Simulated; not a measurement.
# Optical response of a layer of MoS2, part 2 of 2

Aim: how much light one layer of MoS2 absorbs, and at which energies.

DFT, PBE, plane-wave PAW, default files, scalar-relativistic, independent-particle optical response without local fields.

So far. Step 3 (Ground state and bands): There is a gap, 1.66 eV on the path, so no carriers' term is needed.

### 4. Spectrum

The spectrum is a sum over vertical transitions between filled and empty bands at the fixed density, so many empty bands are needed.

This step: DFT, PBE, plane-wave PAW, default files, scalar-relativistic, independent-particle optical response without local fields.

File input.yaml:

```yaml
crystal:
  lattice:
    - [3.1847031989, 0.0, 0.0]
    - [-1.5923515995, 2.7580338738, 0.0]
    - [0.0, 0.0, 18.13]
  atoms:
    - { symbol: Mo, position: [0.0, 0.0, 0.5] }
    - { symbol: S, position: [0.6666666667, 0.3333333333, 0.4138068127] }
    - { symbol: S, position: [0.6666666667, 0.3333333333, 0.5861931873] }
kpoints:
  mp_grid: { grid: [10, 10, 1] }
scf:
  occupations: { method: fixed }
hamiltonian:
  xc: pbe
  pseudopotentials: { kind: paw }
output:
  optics:
    e_range: [0, 20]
    de: 0.05
    sigma: 0.15
    nscf_kmesh: { grid: [18, 18, 1] }
    bands: { spectra_wanted_up_to: 20 }
```

Started as:

```sh
$ dft run input.yaml --threads 4 --pin off --max-ram 8192MiB --backend cpu --events-out ev --progress --plain --runs-dir out
```

Numbers of over 12 decimals in the logs are rounded to 6 here.

Output:

```text
[...]
Crystal: 3 atoms, lattice volume = 159.245 Å³
Basis set: ecut = 420 eV, 3121 PW (Γ)
Bands: 17, of which v1, the nominal top of the filled ones, is band 13 counted from 1 (12 counted from 0)
Symmetry: 12 space group operations
[...]
k-points: 14 of 100 (time reversal used)
[...]
SCF iter   1: F=—  HF=-6762.807986 eV  |F-HF|=—  |Δ(HF+E_count)|=         —  Δρ=3.15e-3  dr2=4.89e-3  ethr=1.77e-3  ⟨swp⟩=5.9  Hψ=1252  notcnv=0  defer=25
[...]
SCF iter   9: F=-6762.816223 eV  HF=-6762.816223 eV  |F-HF|=3.64e-12  |Δ(HF+E_count)|=   1.25e-9  Δρ=6.54e-8  dr2=3.95e-12  ethr=1.00e-12  ⟨swp⟩=6.0  Hψ=1353  notcnv=0
SCF 1 converged in 9 iterations: F = -6762.816223 eV  dr2 = 3.95e-12
[...]
output.optics: what the bands over the 67 summed would add to eps1, eps2 and the energy-loss function is held between a lower and an upper bound (7 Lanczos steps). eps1, eps2 and their loss function (loss_summed_bands) are given on every row as the summed bands alone make them. Along an axis, on a row where the two bounds hold the loss function to about 1 % of the greater of itself and 0.5 % of |1/eps|, its cell (loss_completed) is given, with the completed eps1 and eps2 that it is formed of (a cell that is left empty reads nan in the table and null in the record). The two bounds hold it so along every axis on all 401 rows up to 20.000 eV. [rest of the remark cut]
SCF converged after 9 iterations
Free energy (F): -6762.816223 eV
[...]
Internal energy: -6762.816223 eV  (E = F + TS)
E sigma→0 (E₀):  -6762.816223 eV
Fermi energy:    -0.496954 eV
[...]
--- Band table (eV; the first three rows and the last of 14) ---
  k-point 0: bands = [... 9 lower, -2.2623, -2.0016, -2.0016, -0.4970, 2.2566, 2.2566, 2.5043, 2.5043]
  k-point 1: bands = [... 9 lower, -2.8811, -2.2288, -1.6139, -0.5769, 2.0887, 2.1348, 2.3430, 2.5060]
  k-point 2: bands = [... 9 lower, -2.7208, -2.5433, -1.6432, -0.9446, 1.7037, 2.0055, 2.1589, 3.0231]
  k-point 13: bands = [... 9 lower, -3.9542, -3.4553, -2.5218, -0.6328, 1.2967, 2.5950, 2.8869, 4.2799]
```

The job ended after 24 s (4 threads of Arm Neoverse V2, shared host; peak memory 1 GiB; 93 s of CPU time).

Read-outs, printed or worked out from the files:

```
static polarisability along x                         : 7.340 Å
onset (0.5 % absorbance, or the direct gap if higher) : 1.675 eV
strongest absorbance peak                             : 2.838 eV
peak absorbance                                       : 27.34 %
least direct gap on the mesh                          : 1.675 eV
bands summed                                          : 67
spectra valid up to                                   : 26.87 eV
program's estimate of the k-sum error in Im epsilon   : 0.05 %
electrons in the f-sum                                : 20.55
```

The absorbance of the free sheet, E ∥ x or y has structure finer than the step of the table below, so its rows give means over 0.5 eV, whole bins alone (the curve runs from 0 to 20 eV). Peaks (eV: height): 2.85: 27.3, 4.35: 18.2, 6.25: 15.4, 10.75: 18.0.

Absorbance of the free sheet, E ∥ x or y against photon energy; means over each step:

```csv
photon energy (eV),"absorbance of the free sheet, E ∥ x or y (%)"
1.0,0
1.5,0.809
2.0,4.52
2.5,13.4
3.0,20.0
3.5,14.8
4.0,15.2
4.5,16.6
5.0,15.3
5.5,12.8
6.0,14.8
6.5,11.3
7.0,8.87
7.5,8.79
8.0,4.90
8.5,4.48
9.0,8.08
9.5,9.25
10.0,11.8
10.5,17.0
11.0,16.1
11.5,12.4
12.0,12.8
12.5,11.0
13.0,10.2
13.5,9.79
14.0,8.96
14.5,7.75
15.0,7.77
15.5,6.53
16.0,5.66
16.5,4.54
17.0,3.74
17.5,3.75
18.0,3.18
18.5,2.58
19.0,1.89
19.5,1.66
```

The Im polarisability per area, E ∥ x or y has structure finer than the step of the table below, so its rows give means over 0.5 eV, whole bins alone (the curve runs from 0 to 20 eV). Peaks (eV: height): 2.80: 21.6.

Table of Im polarisability per area, E ∥ x or y by photon energy; means over each step:

```csv
photon energy (eV),"Im polarisability per area, E ∥ x or y (Å)"
1.0,0
1.5,0.783
2.0,3.74
2.5,10.2
3.0,14.1
3.5,7.83
4.0,7.09
4.5,7.07
5.0,5.75
5.5,4.22
6.0,4.57
6.5,3.13
7.0,2.20
7.5,2.03
8.0,1.02
8.5,0.867
9.0,1.54
9.5,1.69
10.0,2.11
10.5,3.11
11.0,2.77
11.5,1.96
12.0,1.93
12.5,1.57
13.0,1.38
13.5,1.27
14.0,1.11
14.5,0.916
15.0,0.886
15.5,0.712
16.0,0.592
16.5,0.455
17.0,0.360
17.5,0.351
18.0,0.288
18.5,0.225
19.0,0.160
19.5,0.136
```

The Re polarisability per area, E ∥ x or y by photon energy:

```csv
photon energy (eV),"Re polarisability per area, E ∥ x or y (Å)"
0.0,7.34
0.5,7.53
1.0,8.24
1.5,10.6
2.0,10.6
2.5,17.3
3.0,-4.50
3.5,1.99
4.0,0.741
4.5,-1.41
5.0,-0.915
5.5,-1.18
6.0,-1.51
6.5,-2.88
7.0,-2.05
7.5,-1.44
8.0,-1.28
8.5,-0.283
9.0,0.176
9.5,0.112
10.0,0.808
10.5,-0.160
11.0,-1.29
11.5,-1.45
12.0,-0.965
12.5,-1.46
13.0,-1.18
13.5,-1.32
14.0,-1.48
14.5,-1.29
15.0,-1.12
15.5,-1.21
16.0,-1.20
16.5,-1.12
17.0,-0.985
17.5,-0.901
18.0,-0.914
18.5,-0.822
19.0,-0.771
19.5,-0.676
20.0,-0.627
```

### 5. Static response with local fields

Perturbation theory gives the static response with local fields and the functional's kernel, and it needs no empty bands.

This step: DFT, PBE, plane-wave PAW, default files, scalar-relativistic, static field response by perturbation theory with local fields.

input.yaml, the sections that differ from step 4:

```yaml
crystal:
  lattice:
    - [3.1847031989, 0.0, 0.0]
    - [-1.5923515995, 2.7580338738, 0.0]
    - [0.0, 0.0, 18.13]
  atoms:
    - { symbol: Mo, position: [0.0, 0.0, 0.5] }
    - { symbol: S, position: [0.6666666667, 0.3333333333, 0.4138068127] }
    - { symbol: S, position: [0.6666666667, 0.3333333333, 0.5861931873] }
  periodic: [true, true, false]
dielectric: {}
# kpoints, scf, hamiltonian: as in step 4
# output: removed
```

Output:

```text
[...]
Warning: crystal.symmetry: narrowed to the stabiliser of the run's FFT grids — unitary ops 12 → 6. A dielectric: run reduces its k-points by its symmetry operations and, unless it solves one direction alone, fills in the field directions that it does not solve by them, which is exact only for operations that map its FFT grids onto themselves: under any other, a row that it fills in would bear another direction's share of the grids' error, or an atom's Born charges a like atom's. Excluded: 6 operations. The run can therefore solve more perturbations, solve them on more k-points, or both, and cost more. [rest of the remark cut]
[...]
Crystal: 3 atoms, lattice volume = 263.951 Å³
Basis set: ecut = 420 eV, 5237 PW (Γ), exchange–correlation on 48×48×432 points (8 copies of the dense FFT grid, shifted against one another)
Bands: 17, of which v1, the nominal top of the filled ones, is band 13 counted from 1 (12 counted from 0)
Symmetry: 12 space group operations
k-points: 31 of 100 (irreducible under 2 space group operations, time reversal used)
[...]
SCF iter   1: F=—  HF=-6762.806224 eV  |F-HF|=—  |Δ(HF+E_count)|=         —  Δρ=2.42e-3  dr2=4.72e-3  ethr=1.77e-3  ⟨swp⟩=7.8  Hψ=3604  notcnv=0  defer=58
[...]
SCF iter   9: F=-6762.816056 eV  HF=-6762.816056 eV  |F-HF|=2.58e-10  |Δ(HF+E_count)|=   3.47e-8  Δρ=2.46e-7  dr2=7.54e-11  ethr=1.00e-12  ⟨swp⟩=10.2  Hψ=4048  notcnv=0
SCF 1 converged in 9 iterations: F = -6762.816056 eV  dr2 = 7.54e-11
[...]
DFPT response loops at Γ: preconditioner auto → none (the input reference at scf.mixing.eps_inf says where Resta's filter doesn't serve); β = 0.50; Broyden in place of MSR1
── the response to a field inside a basis, on 12×12×1 k-points: an SCF that follows is theirs, and a resumed run solves both again ──
Bands: 14, of which v1, the nominal top of the filled ones, is band 13 counted from 1 (12 counted from 0)
k-points: 42
[...]
Eigensolver: Dense (42 Hₖ)
SCF iter   1: F=—  HF=-6762.809709 eV  |F-HF|=—  |Δ(HF+E_count)|=         —  Δρ=9.45e-5  dr2=4.05e-6  ethr=1.00e-1
[...]
SCF iter   4: F=-6762.809712 eV  HF=-6762.809712 eV  |F-HF|=2.17e-10  |Δ(HF+E_count)|=   1.33e-6  Δρ=3.32e-6  dr2=1.36e-8  ethr=4.25e-9
SCF 1 converged in 4 iterations: F = -6762.809712 eV  dr2 = 1.36e-8
[...]
SCF converged after 9 iterations
Free energy (F): -6762.816056 eV
[...]
Internal energy: -6762.816056 eV  (E = F + TS)
E sigma→0 (E₀):  -6762.816056 eV
Fermi energy:    -5.940496 eV
[...]
--- Band table (eV; the first three rows and the last of 31) ---
  k-point 0: bands = [... 9 lower, -7.7058, -7.4451, -7.4451, -5.9405, -3.1870, -3.1870, -2.9392, -2.9392]
  k-point 1: bands = [... 9 lower, -8.3246, -7.6723, -7.0575, -6.0204, -3.3548, -3.3087, -3.1005, -2.9375]
  k-point 2: bands = [... 9 lower, -8.1643, -7.9868, -7.0868, -6.3881, -3.7398, -3.4381, -3.2846, -2.4205]
  k-point 30: bands = [... 9 lower, -9.1466, -8.5994, -7.5950, -6.4518, -3.7604, -3.1460, -2.7536, -1.4286]
--- Dielectric response (ions clamped): 3 representative field directions + reference, inside a basis on a mesh of 144 k-points (Σ response iterations 15) ---
  ε∞ (high-frequency dielectric tensor):
        3.899423     0.000000     0.000000
        0.000000     3.899423     0.000000
        0.000000     0.000000     1.169412
  α∞ (the layer's polarisability for a field applied outside it; Å, Gaussian; ε∞ is over the cell's 30.051 Å):
        6.933568     0.000000     0.000000
        0.000000     6.933568     0.000000
        0.000000     0.000000     0.405124
  Born effective charges Z* (e; rows j = field, columns β = displacement):
    site 0:
        -0.99787   -0.00000   -0.00000
        -0.00000   -0.99787    0.00000
         0.00000    0.00000   -0.07043
    site 1:
         0.49894    0.00000    0.00000
         0.00000    0.49894   -0.00000
        -0.00000   -0.00000    0.03522
    site 2:
         0.49894    0.00000    0.00000
         0.00000    0.49894    0.00000
         0.00000    0.00000    0.03522
  Z* charge neutrality: 9.413e-4 e pre-enforcement
  solved inside a basis spanned on kpoints, on 12×12×1 k-points transformed towards the longest dipole: ε∞ is read to err by 1.2e-2, Z* by 1.5e-2 e (field_mesh: kpoints solves on kpoints); Z* is corrected for what the basis lacks
```

It took 28 s on 4 threads; peak memory 1 GiB.

Read-outs, printed or worked out from the files:

- static polarisability along x: 6.934 Å

Polarisability per area with local fields (Å):

```
6.93 0.00 0.00
0.00 6.93 0.00
0.00 0.00 0.41
```

Diagonal elements. Born, by row:

```csv
atom,Z*xx (e),Z*yy (e),Z*zz (e)
Mo1,-0.998,-0.998,-0.07
S2,0.499,0.499,0.035
S3,0.499,0.499,0.035
```

The principal values of the polarisability per area with local fields are 0.41, 6.93 and 6.93 Å.

### 6. Results

- gap on the path: 1.66 eV
- least direct gap on the path: 1.68 eV
- static polarisability along x: 7.34 Å
- onset (0.5 % absorbance, or the direct gap if higher): 1.68 eV
- strongest absorbance peak: 2.84 eV
- peak absorbance: 27.3 %
- static polarisability along x (static response with local fields): 6.93 Å

What this shows: At this level (PBE, independent particles) the MoS2 sheet has a static in-plane polarisability of 7.34 Å (6.93 Å with local fields) and absorbs 5.1 % of green light at normal incidence. The gap on the path, 1.66 eV, is indirect by a hair: the least direct gap lies 20 meV higher. Lines 0.15 eV wide carry a tail of absorption under the direct gap, past the threshold already at 1.55 eV. In the base run the highest peak of the absorbance is 27.3 % of normally incident light, at 2.84 eV (E ∥ x, up to 20 eV). With local fields and the functional's kernel the static response is 6.93 against 7.34 for independent particles (-6 %). In the base spectrum excitons and phonon-assisted transitions are missing, and so are local fields; PBE gaps are as a rule too small, which pulls the onset down and the polarisability up. In the base run ε includes the program's bounded estimate of what the bands above those summed add. In the base run the cell is 18.1 Å high, and the in-plane polarisability is (ε − 1) times that height over 4π; a run in another cell uses its own height.

[Logs are printed without paths, hosts, clocks, repeated set-up lines and the standing remarks that a program may print on its own settings, such as how far it seeks lower states.]

[Hosts, paths, dates, database ids (printed as entryN), source tags and the programs' standing remarks are cut or masked in the printed files.]
